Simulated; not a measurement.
# The substitutional impurity Hf_Ca in CaO (Fm-3m) at charge −1

One charge state (−1) of a substitutional impurity in CaO (Fm-3m), run in a cell of 54 host atoms with 1 Ca taken out and 1 Hf put in.

Calculated with an electronic-structure code; plane-wave PAW DFT, r2SCAN; relaxation and single points of a defect supercell at fixed charge in a uniform background.

## 1. The structure

The cell holds 54 atoms: 26 Ca, 27 O and 1 Hf. Its edges and angles: a = 10.173 Å, b = 10.173 Å, c = 10.173 Å, α = 60.0°, β = 60.0°, γ = 60.0°. It derives from CaO (space group Fm-3m). Nearest the centre at fractional (0.667, 0.667, 0.333): Hf51 at 0.00 Å, O32 at 2.40 Å, O28 at 2.40 Å, O44 at 2.40 Å, O34 at 2.40 Å, O46 at 2.40 Å, O50 at 2.40 Å, Ca45 at 3.39 Å. The cell carries charge −1.

Coordinates:

```xyz
54
Lattice="0.0000 7.1931 7.1931 7.1931 0.0000 7.1931 7.1931 7.1931 0.0000" Properties=species:S:1:pos:R:3 pbc="T T T"
Ca    0.0000    0.0000    0.0000
O     2.3977    2.3977    2.3977
Ca    2.3977    2.3977    0.0000
O     4.7954    4.7954    2.3977
Ca    4.7954    4.7954    0.0000
O     7.1931    7.1931    2.3977
Ca    2.3977    0.0000    2.3977
O     4.7954    2.3977    4.7954
Ca    4.7954    2.3977    2.3977
O     7.1931    4.7954    4.7954
Ca    7.1931    4.7954    2.3977
O     9.5908    7.1931    4.7954
Ca    4.7954    0.0000    4.7954
O     7.1931    2.3977    7.1931
Ca    7.1931    2.3977    4.7954
O     9.5908    4.7954    7.1931
Ca    9.5908    4.7954    4.7954
O    11.9885    7.1931    7.1931
Ca    0.0000    2.3977    2.3977
O     2.3977    4.7954    4.7954
Ca    2.3977    4.7954    2.3977
O     4.7954    7.1931    4.7954
Ca    4.7954    7.1931    2.3977
O     7.1931    9.5908    4.7954
Ca    2.3977    2.3977    4.7954
O     4.7954    4.7954    7.1931
Ca    4.7954    4.7954    4.7954
O     7.1931    7.1931    7.1931
Ca    7.1931    7.1931    4.7954
O     9.5908    9.5908    7.1931
Ca    4.7954    2.3977    7.1931
O     7.1931    4.7954    9.5908
Ca    7.1931    4.7954    7.1931
O     9.5908    7.1931    9.5908
Ca    9.5908    7.1931    7.1931
O    11.9885    9.5908    9.5908
Ca    0.0000    4.7954    4.7954
O     2.3977    7.1931    7.1931
Ca    2.3977    7.1931    4.7954
O     4.7954    9.5908    7.1931
Ca    4.7954    9.5908    4.7954
O     7.1931   11.9885    7.1931
Ca    2.3977    4.7954    7.1931
O     4.7954    7.1931    9.5908
Ca    4.7954    7.1931    7.1931
O     7.1931    9.5908    9.5908
Ca    7.1931    9.5908    7.1931
O     9.5908   11.9885    9.5908
Ca    4.7954    4.7954    9.5908
O     7.1931    7.1931   11.9885
Hf    7.1931    7.1931    9.5908
O     9.5908    9.5908   11.9885
Ca    9.5908    9.5908    9.5908
O    11.9885   11.9885   11.9885
```

Screening for the image-charge correction: ε∞ = 3.85, ε0 = 16.67, computed on the host (DFPT, PBEsol, on the r2SCAN cell), and a cell off the functional's own equilibrium shifts the ionic part.

The cell's shortest repeat is 10.2 Å.

Spin is on, and the cell's moment is fixed at 1 μB.

## 2. Relaxation, r2SCAN

Each atom starts 0.05 Å or so off its site in a random direction: a symmetric start keeps its symmetry, and would miss off-centre moves and Jahn–Teller distortions. Forces are taken at one point at (¼, ¼, ¼). The cell holds 1 electron more than the neutral one, with a uniform background that keeps it neutral on the whole. The electron count is odd, so at least one spin is unpaired; this run locks the moment at 1 μB.

Contents of qm1_M1.relax/input.yaml:

```yaml
crystal:
  lattice:
    - [0.0, 2.39769239, 2.39769239]
    - [2.39769239, 0.0, 2.39769239]
    - [2.39769239, 2.39769239, 0.0]
  atoms:
    - { symbol: Ca, position: [0.0, 0.0, 0.0] }
    - { symbol: O, position: [0.5, 0.5, 0.5] }
  supercell: [3, 3, 3]
  defects: [{ substitution: { at: 50, symbol: Hf } }]
total_charge: -1
basis:
  ecutwfc: 500
  xc_grid: 2
hamiltonian:
  xc: r2scan
  pseudopotentials: { kind: paw, paw: { folder: soft_1 } }
kpoints:
  mp_grid: { grid: [1, 1, 1], shift: [0.25, 0.25, 0.25] }
magnetization:
  spin_polarized: true
  initial_magnetization: 1
  spin_locking: { lock_magnetization: hard }
scf:
  occupations: { method: fixed }
  max_iter: 60
output:
  forces: true
  charged_corrections: { epsilon: 3.85, static_epsilon: 16.67 }
relax:
  f_tol: 0.02
  max_steps: 80
  random_displacement: { amplitude: 0.05, seed: 2865 }
checkpoint:
  write: "../qm1_M1.relax.run"
  compress: false
  write_wavefunctions: true
  write_every: 100000
```

Launch:

```console
dft run input.yaml --threads 4 --pin off --max-ram 15073MiB --backend cpu --events-out ev --progress --plain --runs-dir out
```

Numbers of over 12 decimals in the logs are rounded to 6 here.

What it wrote:

```text
[... repeated set-up lines and file paths are left out, and long positions are rounded to six places ...]
Warning: This run holds its total moment fixed (magnetization.spin_locking.lock_magnetization: hard) and mixes its density by anderson or broyden (scf.mixing.algorithm, typed or taken by auto). [...]
Engine: dft, aarch64-unknown-linux-gnu
Pseudopotentials: kind: paw
Pseudopotential: Ca, paw, valence charge 10, recommended cutoff 500 eV (meta_gga), soft_1/Ca.paw
Pseudopotential: O, paw, valence charge 6, recommended cutoff 500 eV (meta_gga), soft_1/O.paw
Pseudopotential: Hf, paw, valence charge 26, recommended cutoff 500 eV (meta_gga), soft_1/Hf.paw
Functional definition: r2SCAN
  parameter k0 = 0.174
  parameter k1 = 0.065
  parameter a1 = 4.9479
  exchange = r2scan_x(k0 = k0, k1 = k1, a1 = a1)
  correlation = r2scan_c
Crystal: 54 atoms, lattice volume = 744.345 Å³
Basis set: ecut = 500 eV, 18883 PW (Γ), exchange–correlation on 150×150×150 points (8 copies of the dense FFT grid, shifted against one another)
Bands: 279, of which v1, the nominal top of the filled ones, is band 225 counted from 1 (224 counted from 0)
Symmetry: 1 space group operations
k-points: 1
Non-local potential: Ca, projectors of the file, l = 0: 3, l = 1: 2, l = 2: 2
Non-local potential: O, projectors of the file, l = 0: 2, l = 1: 2, l = 2: 1
Non-local potential: Hf, projectors of the file, l = 0: 3, l = 1: 2, l = 2: 2, l = 3: 3
PAW form: soft (Blöchl's): semilocal exchange-correlation on the pseudo side does not see the compensation charge
PAW frozen core: Ca, regenerated for the run's functional (the file was generated under x = pbe(κ = 0.804, μ = 0.219515), c = pbe(β = 0.066725))
PAW frozen core: O, regenerated for the run's functional (the file was generated under x = pbe(κ = 0.804, μ = 0.219515), c = pbe(β = 0.066725))
PAW frozen core: Hf, regenerated for the run's functional (the file was generated under x = pbe(κ = 0.804, μ = 0.219515), c = pbe(β = 0.066725))
PAW one-centre angular grid: Ca, 302 points (default); XC on 160 Gauss nodes
PAW one-centre angular grid: O, 302 points (default); XC on 160 Gauss nodes
PAW one-centre angular grid: Hf, 974 points (default); XC on 224 Gauss nodes
Initial density: superposition of atomic densities (chi_scale 0.1, normalization cell, long waves kept (reshape's long-wave potential 0.16 eV rms))
Starting moments: Σ|m| = 1 μB on 54 of 54 sites
Initial wavefunctions: pseudopotential atomic-orbital guess
Functional: x = r2scan, c = r2scan; τ floored in thin density (d = 2e-4 eV/Å³)
SCF iter   1: F=—  HF=-78542.193859 eV  |F-HF|=—  |Δ(HF+E_count)|=         —  Δρ=4.80e-2 (↑4.80e-2 ↓4.73e-2)  dr2=5.84e1  dr2_τ=3.46e-1  dr2_m=3.68e-2  M=1.000 μB ∫|m|=1.014 μB  β_m=1.20  ethr=3.10e-3  ⟨swp⟩=5.0  Hψ=1750  notcnv=0  defer=106
preconditioner: auto → Resta (q_TF=auto, 2.508 Å⁻¹)  ε∞=3.3  [insulator: Δε(μ)=0.010 eV  Ē_g=17.879 eV  n_scr=180 (ndim 8)  ℏωp=26.8 eV  f_vac=0.000  ε∞_Penn≈3.3]
spin=Collinear: Resta preconditioning applied to the charge; magnetization (m = ρ↑ − ρ↓) channel mixes plain (no charge-response kernel on spin).
SCF iter   2: F=—  HF=-78535.289784 eV  |F-HF|=—  |Δ(HF+E_count)|=    6.90e0  Δρ=1.89e-2 (↑1.89e-2 ↓1.89e-2)  dr2=1.03e1  dr2_τ=2.52e-1  dr2_m=1.41e-2  M=1.000 μB ∫|m|=1.487 μB  β_m=1.20  ethr=3.10e-3  ⟨swp⟩=2.5  Hψ=1068  notcnv=0  defer=102  κ⁻¹=1.0e0(r=1)
SCF iter   3: F=—  HF=-78535.229180 eV  |F-HF|=—  |Δ(HF+E_count)|=   6.06e-2  Δρ=1.21e-2 (↑1.21e-2 ↓1.18e-2)  dr2=4.54e0  dr2_τ=5.54e-2  dr2_m=1.29e-2  M=1.000 μB ∫|m|=2.010 μB  β_m=1.20  ethr=2.29e-3  ⟨swp⟩=3.0  Hψ=1063  notcnv=0  defer=96  κ⁻¹=4.0e-2(r=2)
SCF iter   4: F=—  HF=-78536.203051 eV  |F-HF|=—  |Δ(HF+E_count)|=   9.74e-1  Δρ=6.42e-3 (↑6.13e-3 ↓6.42e-3)  dr2=1.14e0  dr2_τ=1.69e-2  dr2_m=1.45e-2  M=1.000 μB ∫|m|=2.120 μB  β_m=1.20  ethr=1.01e-3  ⟨swp⟩=3.5  Hψ=934  notcnv=0  defer=102  κ⁻¹=1.7e-2(r=3)
SCF iter   5: F=—  HF=-78536.669433 eV  |F-HF|=—  |Δ(HF+E_count)|=   4.66e-1  Δρ=3.28e-3 (↑3.28e-3 ↓3.19e-3)  dr2=3.99e-1  dr2_τ=6.62e-3  dr2_m=4.56e-3  M=1.000 μB ∫|m|=1.999 μB  β_m=1.20  ethr=2.53e-4  ⟨swp⟩=2.5  Hψ=929  notcnv=0  defer=105  κ⁻¹=3.4e-3(r=4)
SCF iter   6: F=—  HF=-78536.667891 eV  |F-HF|=—  |Δ(HF+E_count)|=   1.54e-3  Δρ=2.46e-3 (↑2.44e-3 ↓2.46e-3)  dr2=1.40e-1  dr2_τ=2.61e-3  dr2_m=1.13e-3  M=1.000 μB ∫|m|=2.018 μB  β_m=1.20  ethr=8.88e-5  ⟨swp⟩=3.0  Hψ=610  notcnv=0  defer=105  κ⁻¹=8.3e-4(r=5)
SCF iter   7: F=—  HF=-78536.709551 eV  |F-HF|=—  |Δ(HF+E_count)|=   4.17e-2  Δρ=1.20e-3 (↑1.20e-3 ↓1.03e-3)  dr2=4.64e-2  dr2_τ=6.44e-4  dr2_m=9.17e-4  M=1.000 μB ∫|m|=1.979 μB  β_m=1.20  ethr=3.11e-5  ⟨swp⟩=4.0  Hψ=929  notcnv=0  defer=105  κ⁻¹=8.9e-5(r=6)
SCF iter   8: F=—  HF=-78536.717958 eV  |F-HF|=—  |Δ(HF+E_count)|=   8.41e-3  Δρ=4.55e-4 (↑4.55e-4 ↓3.65e-4)  dr2=7.59e-3  dr2_τ=7.31e-5  dr2_m=3.02e-4  M=1.000 μB ∫|m|=1.943 μB  β_m=1.20  ethr=1.03e-5  ⟨swp⟩=4.0  Hψ=929  notcnv=0  defer=105  κ⁻¹=2.9e-5(r=7)
SCF iter   9: F=—  HF=-78536.721698 eV  |F-HF|=—  |Δ(HF+E_count)|=   3.74e-3  Δρ=2.67e-4 (↑2.67e-4 ↓2.12e-4)  dr2=9.96e-4  dr2_τ=2.72e-5  dr2_m=1.10e-4  M=1.000 μB ∫|m|=1.925 μB  β_m=1.20  ethr=1.69e-6  ⟨swp⟩=3.5  Hψ=1016  notcnv=0  defer=105  κ⁻¹=7.2e-6(r=8)
SCF iter  10: F=—  HF=-78536.722715 eV  |F-HF|=—  |Δ(HF+E_count)|=   1.02e-3  Δρ=1.72e-4 (↑1.72e-4 ↓1.33e-4)  dr2=3.05e-4  dr2_τ=9.29e-6  dr2_m=5.47e-5  M=1.000 μB ∫|m|=1.915 μB  β_m=1.20  ethr=2.22e-7  ⟨swp⟩=4.0  Hψ=1008  notcnv=0  defer=105  κ⁻¹=1.7e-5(r=8)
SCF iter  11: F=—  HF=-78536.723422 eV  |F-HF|=—  |Δ(HF+E_count)|=   7.07e-4  Δρ=1.05e-4 (↑1.05e-4 ↓8.83e-5)  dr2=1.95e-4  dr2_τ=3.07e-6  dr2_m=2.71e-5  M=1.000 μB ∫|m|=1.910 μB  β_m=1.20  ethr=6.80e-8  ⟨swp⟩=4.5  Hψ=1090  notcnv=0  defer=105  κ⁻¹=8.1e-6(r=8)
SCF iter  12: F=—  HF=-78536.723814 eV  |F-HF|=—  |Δ(HF+E_count)|=   3.92e-4  Δρ=9.14e-5 (↑9.14e-5 ↓7.55e-5)  dr2=9.93e-5  dr2_τ=1.92e-6  dr2_m=2.54e-5  M=1.000 μB ∫|m|=1.908 μB  β_m=1.20  ethr=4.35e-8  ⟨swp⟩=4.5  Hψ=1087  notcnv=0  defer=105  κ⁻¹=5.2e-6(r=8)
SCF iter  13: F=—  HF=-78536.724314 eV  |F-HF|=—  |Δ(HF+E_count)|=   5.00e-4  Δρ=8.97e-5 (↑8.97e-5 ↓7.56e-5)  dr2=7.65e-5  dr2_τ=1.93e-6  dr2_m=3.01e-5  M=1.000 μB ∫|m|=1.906 μB  β_m=1.20  ethr=2.21e-8  ⟨swp⟩=5.0  Hψ=1318  notcnv=0  defer=105  κ⁻¹=1.0e-5(r=8)
SCF iter  14: F=—  HF=-78536.724648 eV  |F-HF|=—  |Δ(HF+E_count)|=   3.34e-4  Δρ=9.29e-5 (↑9.29e-5 ↓7.63e-5)  dr2=8.51e-5  dr2_τ=2.05e-6  dr2_m=3.24e-5  M=1.000 μB ∫|m|=1.906 μB  β_m=1.20  ethr=1.70e-8  ⟨swp⟩=4.0  Hψ=1013  notcnv=0  defer=105  κ⁻¹=2.8e-3(r=7)
[...]
SCF iter   9: F=—  HF=-78537.540042 eV  |F-HF|=—  |Δ(HF+E_count)|=   8.81e-8  Δρ=1.73e-6 (↑1.73e-6 ↓1.70e-6)  dr2=5.22e-8  dr2_τ=1.12e-9  dr2_m=1.26e-9  M=1.000 μB ∫|m|=1.800 μB  β_m=1.20  ethr=2.23e-11  ⟨swp⟩=3.5  Hψ=1465  notcnv=0  κ⁻¹=8.5e-7(r=8)
SCF iter  10: F=—  HF=-78537.540042 eV  |F-HF|=—  |Δ(HF+E_count)|=   2.90e-8  Δρ=8.58e-7 (↑7.79e-7 ↓8.58e-7)  dr2=8.54e-9  dr2_τ=2.62e-10  dr2_m=9.44e-10  M=1.000 μB ∫|m|=1.800 μB  β_m=1.20  ethr=1.16e-11  ⟨swp⟩=3.0  Hψ=1464  notcnv=0  κ⁻¹=6.7e-7(r=8)
SCF iter  11: F=—  HF=-78537.540042 eV  |F-HF|=—  |Δ(HF+E_count)|=   1.44e-8  Δρ=4.90e-7 (↑3.71e-7 ↓4.90e-7)  dr2=1.78e-9  dr2_τ=6.84e-11  dr2_m=7.98e-10  M=1.000 μB ∫|m|=1.800 μB  β_m=1.20  ethr=1.90e-12  ⟨swp⟩=3.0  Hψ=1464  notcnv=0  κ⁻¹=1.0e-6(r=8)
SCF iter  12: F=—  HF=-78537.540042 eV  |F-HF|=—  |Δ(HF+E_count)|=   8.61e-9  Δρ=4.40e-7 (↑3.01e-7 ↓4.40e-7)  dr2=1.09e-9  dr2_τ=4.77e-11  dr2_m=7.31e-10  M=1.000 μB ∫|m|=1.800 μB  β_m=1.20  ethr=1.00e-12  ⟨swp⟩=3.0  Hψ=1464  notcnv=0  κ⁻¹=4.6e-7(r=8)
SCF iter  13: F=—  HF=-78537.540042 eV  |F-HF|=—  |Δ(HF+E_count)|=   1.16e-8  Δρ=4.05e-7 (↑2.71e-7 ↓4.05e-7)  dr2=8.13e-10  dr2_τ=3.84e-11  dr2_m=6.59e-10  M=1.000 μB ∫|m|=1.800 μB  β_m=1.20  ethr=1.00e-12  ⟨swp⟩=3.0  Hψ=1464  notcnv=0  κ⁻¹=5.0e-7(r=8)
SCF iter  14: F=—  HF=-78537.540042 eV  |F-HF|=—  |Δ(HF+E_count)|=   1.06e-8  Δρ=3.83e-7 (↑2.54e-7 ↓3.83e-7)  dr2=7.12e-10  dr2_τ=3.34e-11  dr2_m=5.95e-10  M=1.000 μB ∫|m|=1.800 μB  β_m=1.20  ethr=1.00e-12  ⟨swp⟩=3.0  Hψ=1464  notcnv=0  κ⁻¹=4.4e-6(r=8)
SCF iter  15: F=-78537.540042 eV  HF=-78537.540042 eV  |F-HF|=7.86e-10  |Δ(HF+E_count)|=   2.91e-8  Δρ=3.28e-7 (↑2.20e-7 ↓3.28e-7)  dr2=5.49e-10  dr2_τ=2.56e-11  dr2_m=4.21e-10  M=1.000 μB ∫|m|=1.800 μB  ethr=1.00e-12  ⟨swp⟩=4.0  Hψ=1629  notcnv=0
SCF 6 converged in 15 iterations: F = -78537.540042 eV  dr2 = 5.49e-10
relax step   6: F+E_penalty+E_count = -78537.54004197 eV  Δ(F+E_penalty+E_count) = -1.587e-3 eV  max|allowed force component| = 1.103e-2 eV/Å  Δτ_max = 0.0081 Å  (15 SCF iters, accepted)
NSCF: frozen V_eff on 1 k-points
the band table was solved once a step of the walk had ended and its energy, with any forces and stress, was formed, with the checks that follow a solve (2462 applications of the Hamiltonian). They found nothing against the state; [...]
iter 1 solved again at ethr=1.00e-12 eV; its pass at ethr=3.10e-3 eV (dr2=5.79e-10 eV) is discarded
SCF iter   1: F=—  HF=-78537.540042 eV  |F-HF|=—  |Δ(HF+E_count)|=         —  Δρ=3.28e-7 (↑2.20e-7 ↓3.28e-7)  dr2=5.49e-10  dr2_τ=2.57e-11  dr2_m=4.21e-10  M=1.000 μB ∫|m|=1.800 μB  β_m=1.20  ethr=1.00e-12  ⟨swp⟩=2.0  Hψ=1999  notcnv=0
SCF iter   2: F=-78537.540042 eV  HF=-78537.540042 eV  |F-HF|=7.28e-10  |Δ(HF+E_count)|=   2.78e-9  Δρ=3.17e-7 (↑2.11e-7 ↓3.17e-7)  dr2=5.11e-10  dr2_τ=2.36e-11  dr2_m=4.00e-10  M=1.000 μB ∫|m|=1.800 μB  ethr=1.00e-12  ⟨swp⟩=3.0  Hψ=1017  notcnv=0
SCF 7 converged in 2 iterations: F = -78537.540042 eV  dr2 = 5.11e-10
NSCF: frozen V_eff on 1 k-points
the band table was solved once a step of the walk had ended and its energy, with any forces and stress, was formed, with the checks that follow a solve (1753 applications of the Hamiltonian). They found nothing against the state; [...]
SCF converged after 2 iterations
Stability not checked: this state was not tested for a lower state beside it, because the mixer in use, unlike msr1, does not test its closes by its own steps (another_mixer; see scf.mixing.algorithm and scf.lower_state_search)
Magnetization: 1.0000 μB (225.0000 up, 224.0000 down)
Absolute magnetization: 1.8476 μB (∫|ρ↑−ρ↓|, with the PAW one-centre terms)
Spin contamination: 1.0027 ħ² per cell (⟨S²⟩ above its minimum at these occupations)
Per-site moments (μB) at R_I (Å): [(0.012147, 0.987705), (-0.000785357, 0.987751), (0.00572431, 0.988299), [... 51 left out ...]
Free energy (F): -78537.540042 eV
Harris-Foulkes:  -78537.540042 eV  (|F-HF|=7.28e-10)
Internal energy: -78537.540042 eV  (E = F + TS)
E sigma→0 (E₀):  -78537.540042 eV
Fermi energy:    12.086045 (↑ 12.010128, ↓ 12.086045) eV
--- Per-component energies (eV) ---
  E_band       = -3046.348126
  E_kinetic    = 11691.511344
  E_local      = -32346.468154  (includes V_loc(G=0)·N_el)
  E_nonlocal   = 3784.551048
  E_hartree    = 12119.303265
  E_xc         = -5534.758017
  E_vxc        = -7804.065177  (∫ρ·V_xc dr)
  E_paw        = -34817.218776  (= ΣΔE_a)
  E_vpaw       = -3086.477584  (= ΣTr[D̂ρ^β])
  E_aug_tail   = 0.007252  (compensation charges beyond the density's cutoff)
  E_vtau       = 475.986221  (kinetic-family band-sum trace: ∫τ·v_τ [+ j·A + Jᵃ·Aᵃ] dr)
  E_ewald      = -33428.189843
  E_core_change = -6.278160  (= ΣΔE_core)
  E_smearing   = -0.000000  (= −TS)
  E_closure    = -0.000000  (closes the sum)
  E_deformation_potential = -19.503067  (in the stress; not in F)
  Σ components = -78537.540042   (vs F -78537.540042, Δ=0.00e0)
--- Forces (eV/Å), atoms counted from 1 ---
  atom   1  Ca    -0.00510343    -0.00483003     0.00431394
  atom   2  O     -0.00117068    -0.00054814    -0.00064348
  [... 25 atoms left out ...]
  atom  28  O      0.00574992     0.00781486     0.01094292
  [... 3 atoms left out ...]
  atom  32  O      0.00663930     0.00968393     0.00683386
  [... 1 atom left out ...]
  atom  34  O     -0.01113721    -0.00511673    -0.00519585
  atom  35  Ca     0.00033873     0.00142041     0.00085269
  [... 8 atoms left out ...]
  atom  44  O      0.00931754     0.00708130     0.00497379
  atom  45  Ca     0.00591169    -0.00009405     0.00698954
  atom  46  O     -0.00542738    -0.00904879    -0.00612066
  [... 2 atoms left out ...]
  atom  49  Ca     0.00690105     0.00846777    -0.00132872
  atom  50  O     -0.00479033    -0.00476856    -0.00950430
  atom  51  Hf    -0.00085362     0.00136661     0.00130088
  [... 3 atoms left out ...]
  max |Σ_I F_I| component: 7.79e-2 eV/Å
--- Charged-cell corrections in eV (Makov–Payne, q = -1.000 e, ε = 16.670) ---
  F (periodic)     = -78537.540042  (uncorrected; the corrections below are reported, never added to it)
  E_corr1          = +0.137647  (monopole, q²α_M/2εL)
  F Makov-Payne    = -78537.402395  (F + E_corr1; no measured alignment; for a localised charge, not one spread in a band: unchecked)
  no potential alignment in this run, which stands beside a crystal: run the host's input off dft write-host-input, and read the two finished runs by dft place-levels (neither reads a slab, a wire or a sheet, whose cell leaves a vacuum)
--- Band table (eV) ---
  k-point 0 ↑: bands = ["-53.5177", "-31.3218", "-31.2820", "-31.2773", [... 271 left out ...] "15.9868", "16.0974", "16.0975", "16.1029"]
  k-point 0 ↓: bands = ["-53.4154", "-31.3049", "-31.2649", "-31.2601", [... 271 left out ...] "16.0217", "16.1018", "16.1292", "16.1293"]
--- Relaxed structure (6 steps of the walk, 5 accepted, 0 SCFs on fresh bases) ---
  F+E_penalty+E_count = -78537.54004197 eV   max|allowed force component| = 1.103e-2 eV/Å
  atoms:
    - { symbol: Ca, position: [0.000748, -0.000135, 1.742099139009066e-5] }
    - { symbol: O, position: [0.167216, 0.166336, 0.166559] }
    [... 25 atoms left out ...]
    - { symbol: O, position: [0.511162, 0.510322, 0.489759] }
    [... 3 atoms left out ...]
    - { symbol: O, position: [0.511189, 0.822551, 0.177515] }
    [... 1 atom left out ...]
    - { symbol: O, position: [0.511050, 0.822418, 0.489616] }
    - { symbol: Ca, position: [0.334453, 0.666366, 0.666365] }
    [... 8 atoms left out ...]
    - { symbol: O, position: [0.823387, 0.510369, 0.177540] }
    - { symbol: Ca, position: [0.667251, 0.333691, 0.333593] }
    - { symbol: O, position: [0.823259, 0.510207, 0.489595] }
    [... 2 atoms left out ...]
    - { symbol: Ca, position: [0.667253, 0.666396, 0.000874] }
    - { symbol: O, position: [0.823256, 0.822415, 0.177388] }
    - { symbol: Hf, position: [0.667204, 0.666383, 0.333578] }
    [... 3 atoms left out ...]
```

Elapsed: 6.4 min, on 4 threads of Arm Neoverse V2, shared host; peak memory 3.3 GiB.

Relaxation path:

```tsv
step	energy less that of the first step (eV)	largest force component (eV/Å)
1	0.0000	0.7865
2	0.1760	1.1133
3	-0.6447	0.3905
4	-0.7912	0.1270
5	-0.8077	0.0313
6	-0.8093	0.0110
```

Relaxation step 2 was tried and not accepted.

The atoms that moved most (Å, from the sites as typed, ahead of the random displacement, the mean shift of all atoms taken out):

```tsv
atom	dx	dy	dz	length
O44	0.153	0.001	0.001	0.153
O46	-0.001	-0.153	-0.001	0.153
O50	-0.001	-0.001	-0.153	0.153
O34	-0.153	-0.001	-0.001	0.153
O32	0.001	0.153	0.001	0.153
O28	0.001	0.001	0.153	0.153
Ca15	0.000	-0.005	-0.005	0.007
Ca33	0.000	0.005	0.005	0.007
```

The largest force component ends at 0.0110 eV/Å, within the tolerance of 0.02 eV/Å. The energy fell by 0.81 eV, counted from the randomly displaced start.

Neighbours of Hf51 at the end:

```tsv
atom	distance (Å)
O44	2.245
O46	2.245
O34	2.245
O32	2.245
O50	2.245
O28	2.245
Ca33	3.384
Ca45	3.384
Ca15	3.384
Ca49	3.384
Ca39	3.384
Ca53	3.384
Ca21	3.385
Ca35	3.385
Ca47	3.385
Ca37	3.385
```

[end of part 1 of 2]

[Logs are printed without paths, hosts, clocks, repeated set-up lines and the standing remarks that a program may print on its own settings, such as how far it seeks lower states.]

[Hosts, paths, dates, database ids (printed as entryN), source tags and the programs' standing remarks are cut or masked in the printed files.]

[A defect's name tells the site on which it was built; relaxed atoms can leave that site.]

[For some hosts the program warned that the k-mesh of the response run may be too coarse for force constants and the static dielectric constant; such warnings are not shown here.]
